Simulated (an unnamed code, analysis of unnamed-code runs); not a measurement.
**F_i (6-fold void) (−1) in a 54-atom cell of Ba2ZnF6 (I4/mmm)**

One charge state (−1) of a self-interstitial in Ba2ZnF6 (I4/mmm), run in a cell of 54 host atoms with 1 F put in.

Main program and level: unnamed code; plane-wave PAW DFT, PBEsol; relaxation and single points of a defect supercell at fixed charge in a uniform background.

## (1) The starting structure

The cell holds 55 atoms: 12 Ba, 6 Zn and 37 F. Cell: a = 8.216 Å, b = 12.323 Å, c = 8.441 Å, α = 104.1°, β = 104.1°, γ = 90.0°. It derives from Ba2ZnF6 (space group I4/mmm). Nearest the centre at fractional (0.931, 0.800, 0.750): F55 at 0.00 Å, F50 at 1.92 Å, Ba46 at 1.96 Å, F53 at 1.99 Å, F23 at 2.06 Å, F27 at 2.11 Å, Ba37 at 2.20 Å, Zn48 at 2.80 Å. The cell carries charge −1.

Known beforehand: the electronic dielectric constant, (2.72, 2.72, 2.66), and the static one, (22.51, 22.51, 20.31), from a response run on this crystal (DFPT, PBEsol) at that run's own cell.

The cell's shortest repeat is 8.2 Å. The defect is built on the structure that the defect-free cell relaxes to from random displacements, which lies below the symmetric one at these k-points.

## (2) Relaxation, PBEsol

Each atom starts 0.05 Å or so off its site in a random direction. Forces are taken at the zone centre alone. The cell holds 1 electron more than the neutral one, with a uniform background that keeps it neutral on the whole.

Contents of qm1.relax_smeared/input.yaml:

```yaml
crystal:
  lattice:
    - [0.0, -8.21559587, 0.0]
    - [12.32339381, 0.0, 0.0]
    - [-2.05389897, 2.05389897, 7.92570126]
  atoms:
    - { symbol: Ba, position: [0.42395473, 0.28272228, 0.69474323] }
    - { symbol: Ba, position: [0.07714702, 0.05167193, 0.30799799] }
    - { symbol: Zn, position: [0.25452557, 0.1666222, -0.00010647] }
    - { symbol: F, position: [0.2668996, 0.21041729, 0.23666752] }
    - { symbol: F, position: [0.22267827, 0.12136423, 0.75998073] }
    - { symbol: F, position: [0.28542775, -0.00079468, 0.00690804] }
    - { symbol: F, position: [0.12389019, 0.25236777, 0.51293648] }
    - { symbol: F, position: [0.37592177, 0.0823624, 0.49175507] }
    - { symbol: F, position: [-0.01222451, 0.15887785, -0.04889434] }
    - { symbol: Ba, position: [0.42386805, 0.61534048, 0.6966615] }
    - { symbol: Ba, position: [0.07279649, 0.38424565, 0.30552644] }
    - { symbol: Zn, position: [0.24713371, 0.50122883, -0.00195162] }
    - { symbol: F, position: [0.31161117, 0.54081328, 0.24074714] }
    - { symbol: F, position: [0.18718903, 0.46601067, 0.75567711] }
    - { symbol: F, position: [0.28476724, 0.33353257, -0.00979315] }
    - { symbol: F, position: [0.12547869, 0.58405018, 0.4977165] }
    - { symbol: F, position: [0.374047, 0.41591205, 0.49790831] }
    - { symbol: F, position: [-0.00024535, 0.46449229, 0.0005078] }
    - { symbol: Ba, position: [0.4261571, 0.94962831, 0.69704093] }
    - { symbol: Ba, position: [0.07730203, 0.71731847, 0.30222717] }
    - { symbol: Zn, position: [0.24932545, 0.83206423, 0.00174033] }
    - { symbol: F, position: [0.32202855, 0.86815471, 0.24432917] }
    - { symbol: F, position: [0.18300761, 0.79323606, 0.7589177] }
    - { symbol: F, position: [0.19318314, 0.66708574, 0.00055415] }
    - { symbol: F, position: [0.12431915, 0.91564597, 0.49929388] }
    - { symbol: F, position: [0.37666453, 0.75042183, 0.50330202] }
    - { symbol: F, position: [0.00359752, 0.87000903, 0.01275485] }
    - { symbol: Ba, position: [0.91802041, 0.28488575, 0.69845747] }
    - { symbol: Ba, position: [0.57844666, 0.04710239, 0.29926834] }
    - { symbol: Zn, position: [0.74539291, 0.16661704, -0.00031576] }
    - { symbol: F, position: [0.84782175, 0.20118279, 0.23755999] }
    - { symbol: F, position: [0.66031691, 0.13279489, 0.75895019] }
    - { symbol: F, position: [0.71318561, -0.0033177, -0.0129484] }
    - { symbol: F, position: [0.62233623, 0.24824337, 0.48638889] }
    - { symbol: F, position: [0.87673651, 0.08439743, 0.5096113] }
    - { symbol: F, position: [0.51508751, 0.17600776, 0.06031722] }
    - { symbol: Ba, position: [0.92345722, 0.61585519, 0.69486812] }
    - { symbol: Ba, position: [0.57067472, 0.38536594, 0.29582898] }
    - { symbol: Zn, position: [0.75174999, 0.50167545, 0.00126451] }
    - { symbol: F, position: [0.80886557, 0.54329649, 0.24400094] }
    - { symbol: F, position: [0.68837906, 0.45883582, 0.75796678] }
    - { symbol: F, position: [0.71804816, 0.33576938, 0.00638044] }
    - { symbol: F, position: [0.62283689, 0.58290754, 0.49883997] }
    - { symbol: F, position: [0.86997494, 0.41615303, 0.4977314] }
    - { symbol: F, position: [0.49993032, 0.5332278, -0.00025274] }
    - { symbol: Ba, position: [0.92763981, 0.94781225, 0.70127805] }
    - { symbol: Ba, position: [0.57672162, 0.71776247, 0.3042902] }
    - { symbol: Zn, position: [0.75234437, 0.83165452, -0.00089764] }
    - { symbol: F, position: [0.80137653, 0.87540197, 0.2416708] }
    - { symbol: F, position: [0.69923223, 0.7879788, 0.7568153] }
    - { symbol: F, position: [0.80646433, 0.66671515, 0.00248241] }
    - { symbol: F, position: [0.62995315, 0.91741003, 0.50558753] }
    - { symbol: F, position: [0.87585913, 0.75022853, 0.49913601] }
    - { symbol: F, position: [0.49869596, 0.79923431, -0.00942876] }
    - { symbol: F, position: [0.930564, 0.799821, 0.75] }
  host:
    repeats: [1, 1, 1]
    atoms:
      - { symbol: Ba, position: [0.42395473, 0.28272228, 0.69474323] }
      - { symbol: Ba, position: [0.07714702, 0.05167193, 0.30799799] }
      # ... 52 more atoms of the perfect host
total_charge: -1
basis:
  ecutwfc: 420
  xc_grid: 2
hamiltonian:
  xc: pbesol
  pseudopotentials: { kind: paw, paw: { folder: soft_1 }, xc_functional: pbe }
kpoints:
  mp_grid: { grid: [1, 1, 1] }
scf:
  occupations: { method: fermi_dirac, width: 0.01 }
  max_iter: 60
output:
  forces: true
  charged_corrections:
    epsilon: [2.72, 2.72, 2.66]
    static_epsilon: [22.51, 22.51, 20.31]
    defect_position: [0.930564, 0.799821, 0.75]
relax:
  f_tol: 0.01
  max_steps: 80
  random_displacement: { amplitude: 0.05, seed: 9064 }
checkpoint:
  write: "../qm1.relax_smeared.run"
  compress: false
  write_wavefunctions: true
  write_every: 100000
```

Started as:

```sh
$ dft run input.yaml --threads 4 --pin off --max-ram 11304MiB --backend cpu --events-out ev --progress --plain --runs-dir out
```

Numbers of over 12 decimals in the logs are rounded to 6 here.

Log:

```text
[... repeated set-up lines and file paths are left out, and long positions are rounded to six places ...]
Engine: dft, aarch64-unknown-linux-gnu
Pseudopotentials: kind: paw
Pseudopotential: Ba, paw, valence charge 10, recommended cutoff 420 eV (normal), soft_1/Ba.paw
Pseudopotential: Zn, paw, valence charge 12, recommended cutoff 420 eV (normal), soft_1/Zn.paw
Pseudopotential: F, paw, valence charge 7, recommended cutoff 420 eV (normal), soft_1/F.paw
Functional definition: PBEsol
  exchange = pbesol_x
  correlation = pbesol_c
Crystal: 55 atoms, lattice volume = 802.430 Å³
Basis set: ecut = 420 eV, 15695 PW (Γ), exchange–correlation on 120×180×120 points (8 copies of the dense FFT grid, shifted against one another)
Bands: 281, of which v1, the nominal top of the filled ones, is band 226 counted from 1 (225 counted from 0)
Symmetry: 1 space group operations
k-points: 1
Non-local potential: Ba, projectors of the file, l = 0: 3, l = 1: 2, l = 2: 2, l = 3: 2
Non-local potential: Zn, projectors of the file, l = 0: 2, l = 1: 2, l = 2: 3, l = 3: 1
Non-local potential: F, projectors of the file, l = 0: 2, l = 1: 2, l = 2: 1
PAW form: soft (Blöchl's): semilocal exchange-correlation on the pseudo side does not see the compensation charge
PAW frozen core: Ba, regenerated for the run's functional, and the local potential with it (the file was generated under x = pbe(κ = 0.804, μ = 0.219515), c = pbe(β = 0.066725))
PAW frozen core: Zn, regenerated for the run's functional, and the local potential with it (the file was generated under x = pbe(κ = 0.804, μ = 0.219515), c = pbe(β = 0.066725))
PAW frozen core: F, regenerated for the run's functional, and the local potential with it (the file was generated under x = pbe(κ = 0.804, μ = 0.219515), c = pbe(β = 0.066725))
PAW one-centre angular grid: Ba, 194 points (default); XC on 64 Gauss nodes
PAW one-centre angular grid: Zn, 590 points (default); XC on 64 Gauss nodes
PAW one-centre angular grid: F, 110 points (default); XC on 64 Gauss nodes
Initial density: superposition of atomic densities (chi_scale 0.1, normalization cell, long waves kept (reshape's long-wave potential 0.45 eV rms))
Initial wavefunctions: pseudopotential atomic-orbital guess
Functional: x = pbesol(κ = 0.804, μ = 0.123457), c = pbesol(β = 0.046)
SCF iter   1: F=—  HF=-119784.576706 eV  |F-HF|=—  |Δ(HF+E_count)|=         —  Δρ=1.83e-1  dr2=2.28e2  ethr=3.10e-3  ⟨swp⟩=9.0  Hψ=1600  notcnv=0  defer=40
preconditioner: auto → Resta (q_TF=auto, 2.479 Å⁻¹)  ε∞=5.2  [insulator: Δε(μ)=0.585 eV  Ē_g=13.200 eV  σ=0.010 eV  W_gap=1.00  n_scr=202 (ndim 8)  ℏωp=27.1 eV  f_vac=0.000  D(μ)=0.00/eV (n_scr^D=0)  ε∞_Penn≈5.2]
SCF iter   2: F=—  HF=-119729.225388 eV  |F-HF|=—  |Δ(HF+E_count)|=    5.54e1  Δρ=3.20e-2  dr2=1.73e1  ethr=3.10e-3  ⟨swp⟩=4.0  Hψ=694  notcnv=0  defer=51
SCF iter   3: F=—  HF=-119724.110812 eV  |F-HF|=—  |Δ(HF+E_count)|=    5.11e0  Δρ=1.92e-2  dr2=6.17e0  ethr=3.10e-3  ⟨swp⟩=4.0  Hψ=479  notcnv=0  defer=50
SCF iter   4: F=—  HF=-119722.279413 eV  |F-HF|=—  |Δ(HF+E_count)|=    1.83e0  Δρ=1.42e-2  dr2=1.50e0  ethr=1.36e-3  ⟨swp⟩=7.0  Hψ=425  notcnv=0  defer=50
SCF iter   5: F=—  HF=-119721.796818 eV  |F-HF|=—  |Δ(HF+E_count)|=   4.83e-1  Δρ=3.55e-3  dr2=2.28e-1  ethr=3.32e-4  ⟨swp⟩=8.0  Hψ=808  notcnv=0  defer=50
SCF iter   6: F=—  HF=-119721.735533 eV  |F-HF|=—  |Δ(HF+E_count)|=   6.13e-2  Δρ=2.09e-3  dr2=2.91e-2  ethr=5.05e-5  ⟨swp⟩=7.0  Hψ=427  notcnv=0  defer=50
SCF iter   7: F=—  HF=-119721.732780 eV  |F-HF|=—  |Δ(HF+E_count)|=   2.75e-3  Δρ=1.02e-3  dr2=6.81e-3  ethr=6.44e-6  ⟨swp⟩=5.0  Hψ=552  notcnv=0  defer=50
SCF iter   8: F=—  HF=-119721.732679 eV  |F-HF|=—  |Δ(HF+E_count)|=   1.00e-4  Δρ=4.82e-4  dr2=1.62e-3  ethr=1.51e-6  ⟨swp⟩=2.0  Hψ=376  notcnv=0  defer=50
SCF iter   9: F=—  HF=-119721.733106 eV  |F-HF|=—  |Δ(HF+E_count)|=   4.27e-4  Δρ=1.28e-4  dr2=1.94e-4  ethr=3.59e-7  ⟨swp⟩=3.0  Hψ=376  notcnv=0  defer=50
SCF iter  10: F=—  HF=-119721.733063 eV  |F-HF|=—  |Δ(HF+E_count)|=   4.33e-5  Δρ=5.65e-5  dr2=3.26e-5  ethr=4.28e-8  ⟨swp⟩=2.0  Hψ=372  notcnv=0  defer=50
SCF iter  11: F=—  HF=-119721.733064 eV  |F-HF|=—  |Δ(HF+E_count)|=   9.75e-7  Δρ=3.50e-5  dr2=8.39e-6  ethr=7.21e-9  ⟨swp⟩=2.0  Hψ=444  notcnv=0  defer=50
SCF iter  12: F=-119721.733063 eV  HF=-119721.733063 eV  |F-HF|=1.46e-8  |Δ(HF+E_count)|=   6.24e-7  Δρ=5.32e-6  dr2=3.87e-7  ethr=5.53e-10  ⟨swp⟩=5.0  Hψ=879  notcnv=0
SCF 1 converged in 12 iterations: F = -119721.733063 eV  dr2 = 3.87e-7
  greatest PAW one-centre occupation: 0.995 electrons in one spin orbital (limit 2), on the Zn atom at site 11 (counted from 0), in its partial waves of l = 2
relax step   1: F+E_penalty+E_count = -119721.73306313 eV  Δ(F+E_penalty+E_count) = +0.000e0 eV  max|allowed force component| = 5.090e0 eV/Å  Δτ_max = 0.0000 Å  (12 SCF iters, dr2 threshold 2.50e-6 eV, accepted)
[... the SCF cycles and remarks between the steps are left out from here to the last step ...]
relax step   2: F+E_penalty+E_count = -119724.62811834 eV  Δ(F+E_penalty+E_count) = -2.895e0 eV  max|allowed force component| = 2.287e0 eV/Å  Δτ_max = 0.1958 Å  (6 SCF iters, dr2 threshold 1.00e-4 eV, accepted)
relax step   3: F+E_penalty+E_count = -119725.95662188 eV  Δ(F+E_penalty+E_count) = -1.329e0 eV  max|allowed force component| = 9.392e-1 eV/Å  Δτ_max = 0.1949 Å  (6 SCF iters, dr2 threshold 1.00e-4 eV, accepted)
relax step   4: F+E_penalty+E_count = -119726.48932091 eV  Δ(F+E_penalty+E_count) = -5.327e-1 eV  max|allowed force component| = 7.495e-1 eV/Å  Δτ_max = 0.1973 Å  (6 SCF iters, dr2 threshold 1.00e-4 eV, accepted)
relax step   5: F+E_penalty+E_count = -119726.75808766 eV  Δ(F+E_penalty+E_count) = -2.688e-1 eV  max|allowed force component| = 6.455e-1 eV/Å  Δτ_max = 0.2000 Å  (6 SCF iters, dr2 threshold 9.47e-5 eV, accepted)
relax step   6: F+E_penalty+E_count = -119726.98566542 eV  Δ(F+E_penalty+E_count) = -2.276e-1 eV  max|allowed force component| = 3.190e-1 eV/Å  Δτ_max = 0.2000 Å  (6 SCF iters, dr2 threshold 1.00e-4 eV, accepted)
relax step   7: F+E_penalty+E_count = -119727.07978646 eV  Δ(F+E_penalty+E_count) = -9.412e-2 eV  max|allowed force component| = 6.500e-2 eV/Å  Δτ_max = 0.2000 Å  (7 SCF iters, dr2 threshold 2.48e-5 eV, accepted)
relax step   8: F+E_penalty+E_count = -119727.12672159 eV  Δ(F+E_penalty+E_count) = -4.694e-2 eV  max|allowed force component| = 7.759e-2 eV/Å  Δτ_max = 0.2000 Å  (9 SCF iters, dr2 threshold 2.64e-7 eV, accepted)
relax step   9: F+E_penalty+E_count = -119727.15262516 eV  Δ(F+E_penalty+E_count) = -2.590e-2 eV  max|allowed force component| = 1.000e-1 eV/Å  Δτ_max = 0.1955 Å  (8 SCF iters, dr2 threshold 3.76e-7 eV, accepted)
relax step  10: F+E_penalty+E_count = -119727.13774411 eV  Δ(F+E_penalty+E_count) = +1.488e-2 eV  max|allowed force component| = 2.716e-1 eV/Å  Δτ_max = 0.1011 Å  (7 SCF iters, dr2 threshold 1.00e-5 eV, rejected (line search))
relax step  11: F+E_penalty+E_count = -119727.16842695 eV  Δ(F+E_penalty+E_count) = -1.580e-2 eV  max|allowed force component| = 9.762e-2 eV/Å  Δτ_max = 0.0494 Å  (8 SCF iters, accepted)
relax step  12: F+E_penalty+E_count = -119727.18244676 eV  Δ(F+E_penalty+E_count) = -1.402e-2 eV  max|allowed force component| = 1.561e-2 eV/Å  Δτ_max = 0.1000 Å  (6 SCF iters, dr2 threshold 9.07e-6 eV, accepted)
relax step  13: F+E_penalty+E_count = -119727.18244832 eV  Δ(F+E_penalty+E_count) = -1.559e-6 eV  max|allowed force component| = 1.538e-2 eV/Å  Δτ_max = 0.0000 Å  (4 SCF iters, accepted)
relax step  14: F+E_penalty+E_count = -119727.18479336 eV  Δ(F+E_penalty+E_count) = -2.345e-3 eV  max|allowed force component| = 1.418e-2 eV/Å  Δτ_max = 0.0509 Å  (7 SCF iters, accepted)
relax step  15: F+E_penalty+E_count = -119727.18508267 eV  Δ(F+E_penalty+E_count) = -2.893e-4 eV  max|allowed force component| = 2.541e-3 eV/Å  Δτ_max = 0.0135 Å  (6 SCF iters, dr2 threshold 1.71e-7 eV, accepted)
iter 1 solved again at ethr=3.34e-11 eV; its pass at ethr=3.10e-3 eV (dr2=1.51e-7 eV) is discarded
SCF iter   1: F=—  HF=-119727.185091 eV  |F-HF|=—  |Δ(HF+E_count)|=         —  Δρ=5.99e-6  dr2=1.51e-7  ethr=3.34e-11  ⟨swp⟩=1.0  Hψ=783  notcnv=0  defer=50
SCF iter   2: F=-119727.185083 eV  HF=-119727.185083 eV  |F-HF|=9.40e-9  |Δ(HF+E_count)|=   7.79e-6  Δρ=1.98e-6  dr2=2.11e-8  ethr=2.21e-11  ⟨swp⟩=3.0  Hψ=1049  notcnv=0
SCF 16 converged in 2 iterations: F = -119727.185083 eV  dr2 = 2.11e-8
relax step  16: F+E_penalty+E_count = -119727.18508279 eV  Δ(F+E_penalty+E_count) = -1.247e-7 eV  max|allowed force component| = 2.479e-3 eV/Å  Δτ_max = 0.0000 Å  (2 SCF iters, accepted)
NSCF: frozen V_eff on 1 k-points
the band table was solved once a step of the walk had ended and its energy, with any forces and stress, was formed, with the checks that follow a solve (1145 applications of the Hamiltonian). They found nothing against the state; [...]
SCF converged after 2 iterations
Free energy (F): -119727.185083 eV
Harris-Foulkes:  -119727.185083 eV  (|F-HF|=9.40e-9)
Internal energy: -119727.185083 eV  (E = F + TS)
E sigma→0 (E₀):  -119727.185083 eV
Fermi energy:    8.061953 eV
--- Per-component energies (eV) ---
  E_band       = -849.609026
  E_kinetic    = 10131.367901
  E_local      = -37910.785999  (includes V_loc(G=0)·N_el)
  E_nonlocal   = 9355.632204
  E_hartree    = 14417.714155
  E_xc         = -5656.672931
  E_vxc        = -5501.355970  (∫ρ·V_xc dr)
  E_paw        = -79838.239564  (= ΣΔE_a)
  E_vpaw       = -5759.916633  (= ΣTr[D̂ρ^β])
  E_aug_tail   = 0.024231  (compensation charges beyond the density's cutoff)
  E_ewald      = -30234.396844
  E_core_change = 8.171764  (= ΣΔE_core)
  E_smearing   = -0.000000  (= −TS)
  E_closure    = 0.000000  (closes the sum)
  E_deformation_potential = -16.413291  (in the stress; not in F)
  Σ components = -119727.185083   (vs F -119727.185083, Δ=0.00e0)
--- Forces (eV/Å), atoms counted from 1 ---
  atom   1  Ba     0.00025375    -0.00006722     0.00021345
  atom   2  Ba    -0.00055325    -0.00145321    -0.00055633
  [... 18 atoms left out ...]
  atom  21  Zn    -0.00108715    -0.00228397     0.00030694
  [... 1 atom left out ...]
  atom  23  F      0.00036170    -0.00009023    -0.00030169
  [... 3 atoms left out ...]
  atom  27  F     -0.00074340     0.00018217     0.00053562
  [... 9 atoms left out ...]
  atom  37  Ba     0.00070398     0.00040414    -0.00002000
  [... 8 atoms left out ...]
  atom  46  Ba    -0.00041071     0.00049023    -0.00012689
  [... 1 atom left out ...]
  atom  48  Zn    -0.00021383     0.00247914     0.00068190
  [... 1 atom left out ...]
  atom  50  F      0.00041937     0.00058064     0.00034532
  atom  51  F      0.00017561     0.00079088     0.00054232
  [... 1 atom left out ...]
  atom  53  F      0.00014392     0.00036690    -0.00018241
  [... 1 atom left out ...]
  atom  55  F      0.00004442     0.00058433    -0.00062347
  max |Σ_I F_I| component: 3.57e-5 eV/Å
--- Charged-cell corrections in eV (Makov–Payne, q = -1.000 e, ε = [22.510, 22.510, 20.310]) ---
  F (periodic)     = -119727.185083  (uncorrected; the corrections below are reported, never added to it)
  E_corr1          = +0.096712  (monopole, q²α_M/2ε̄L, of the cell on which ε is isotropic)
  F Makov-Payne    = -119727.088371  (F + E_corr1; no measured alignment; for a localised charge, not one spread in a band: unchecked)
  no potential alignment in this run, which stands beside a crystal: run the host's input off dft write-host-input, and read the two finished runs by dft place-levels (neither reads a slab, a wire or a sheet, whose cell leaves a vacuum)
--- Band table (eV) ---
  k-point 0: bands = ["-18.4890", "-18.2997", "-18.2620", "-18.2410", [... 273 left out ...] "15.5262", "15.5624", "15.6428", "15.6685"]
--- Relaxed structure (16 steps of the walk, 15 accepted, 0 SCFs on fresh bases) ---
  F+E_penalty+E_count = -119727.18508279 eV   max|allowed force component| = 2.479e-3 eV/Å
  atoms:
    - { symbol: Ba, position: [0.427804, 0.288483, 0.698380] }
    - { symbol: Ba, position: [0.085720, 0.057215, 0.297946] }
    [... 18 atoms left out ...]
    - { symbol: Zn, position: [0.226431, 0.824990, -0.006229] }
    [... 1 atom left out ...]
    - { symbol: F, position: [0.230786, 0.805341, 0.753513] }
    [... 3 atoms left out ...]
    - { symbol: F, position: [0.036504, 0.854206, 0.141755] }
    [... 9 atoms left out ...]
    - { symbol: Ba, position: [0.916672, 0.605436, 0.686183] }
    [... 8 atoms left out ...]
    - { symbol: Ba, position: [0.931453, 0.954218, 0.687086] }
    [... 1 atom left out ...]
    - { symbol: Zn, position: [0.794907, 0.832314, -0.004753] }
    [... 1 atom left out ...]
    - { symbol: F, position: [0.636643, 0.802992, 0.776849] }
    - { symbol: F, position: [0.796762, 0.662271, 0.000434] }
    [... 1 atom left out ...]
    - { symbol: F, position: [0.871309, 0.750290, 0.492804] }
    [... 1 atom left out ...]
    - { symbol: F, position: [0.963729, 0.805436, 0.847263] }
```

It took 91 s on 4 threads of Arm Neoverse V1, shared host; peak memory 1.1 GiB.

Relaxation path:

```tsv
step	energy less that of the first step (eV)	largest force component (eV/Å)
1	0.0000	5.0896
2	-2.8951	2.2869
3	-4.2236	0.9392
4	-4.7563	0.7495
5	-5.0250	0.6455
6	-5.2526	0.3190
7	-5.3467	0.0650
8	-5.3937	0.0776
9	-5.4196	0.1000
10	-5.4047	0.2716
11	-5.4354	0.0976
12	-5.4494	0.0156
13	-5.4494	0.0154
14	-5.4517	0.0142
15	-5.4520	0.0025
16	-5.4520	0.0025
```

Relaxation step 10 was tried and not accepted.

The atoms that moved most (Å, from the sites as typed, ahead of the random displacement, the mean shift of all atoms taken out):

```tsv
atom	dx	dy	dz	length
F27	-0.456	-0.001	1.023	1.120
F55	-0.127	-0.068	0.772	0.785
F33	0.089	-0.773	0.030	0.779
F36	-0.478	-0.029	-0.563	0.739
F6	0.072	0.646	-0.129	0.663
F9	0.467	-0.037	0.398	0.615
F50	0.147	0.560	0.160	0.600
F54	-0.489	0.339	0.030	0.596
```

The largest force component ends at 0.0025 eV/Å, within the tolerance of 0.01 eV/Å. The energy fell by 5.45 eV, counted from the randomly displaced start.

Neighbours of F55 at the end:

```tsv
atom	distance (Å)
Zn48	2.058
Zn21	2.191
F27	2.334
Ba37	2.487
F23	2.507
Ba46	2.508
F50	2.606
F53	2.810
F24	2.816
```

(Part 1 of 2 ends here.)

[Logs are printed without paths, hosts, clocks, repeated set-up lines and the standing remarks that a program may print on its own settings, such as how far it seeks lower states.]

[Hosts, paths, dates, database ids (printed as entryN), source tags and the programs' standing remarks are cut or masked in the printed files.]

[A defect's name tells the site on which it was built; relaxed atoms can leave that site.]

[For some hosts the program warned that the k-mesh of the response run may be too coarse for force constants and the static dielectric constant; such warnings are not shown here.]
